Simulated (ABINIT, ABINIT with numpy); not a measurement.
Records of electronic-structure calculations.

## Zero-point renormalisation of the gap of GeI2 by perturbation theory

Symmetry: P-3m1, No. 164, trigonal system. Conventional cell: a = 4.200 Å, b = 4.200 Å, c = 6.900 Å, α = 90.00°, β = 90.00°, γ = 120.00°. Nearest to Ge lie 6 I at 2.98 Å. I has 3 Ge at 2.98 Å nearest. Farther neighbours and most contacts between anions are not listed.

```yaml
method: DFT PBEsol, scalar-relativistic, plane waves, PseudoDojo norm-conserving pseudopotentials
program: ABINIT 10.8.3 and ABINIT with numpy post-processing
settings_of_one_run: cutoff 39 Ha, 6×6×4 k-mesh, fixed occupations
cost: 12 runs, 78 min in all on 8 MPI ranks of Arm Neoverse V2, shared host (the runs of this entry)
notes: The database entry behind the starting cell has ideal inner coordinates that were not refined. The program’s warnings: For k-point number: 1,
. The last refinement of the mesh changed the shift by +21 meV, so the sum is not converged. Without the analytic Fröhlich term at the zone centre the densest mesh gives -35 meV against -94 meV with it. The difference is the size of the analytic term on this mesh. Thermal expansion and anharmonic terms are left out, and cutoffs and meshes are modest. Spin–orbit coupling is left out, which can shift and split bands of the heavier elements. If the crystal is layered, the relaxed spacing and all that follows from it lack the dispersion forces that bind the layers.
kohn_sham_gap: 1.84 eV
zero_point_shift_of_the_gap_3x3x2_wavevectors: -250 meV on the mass shell, -229 meV linearised
zero_point_shift_of_the_gap_6x6x4_wavevectors: -145 meV on the mass shell, -141 meV linearised
zero_point_shift_of_the_gap_9x9x6_wavevectors: -115 meV on the mass shell, -99 meV linearised
zero_point_shift_of_the_gap_12x12x8_wavevectors: -94 meV on the mass shell, -83 meV linearised
shift_at_300_k_densest_mesh: -213 meV
```

Zero-point motion shifts the gap of GeI2 by -94 meV on the densest mesh, 5 % of the Kohn–Sham gap, and heating to 300 K adds -119 meV. The cell is of space group P-3m1.

[Launcher and loader lines and one remark on files are left out of these logs.]

[Logs are printed without paths, hosts, clocks, repeated set-up lines and the standing remarks that a program may print on its own settings, such as how far it seeks lower states.]

[Hosts, paths, dates, database ids (printed as entryN), source tags and the programs' standing remarks are cut or masked in the printed files.]
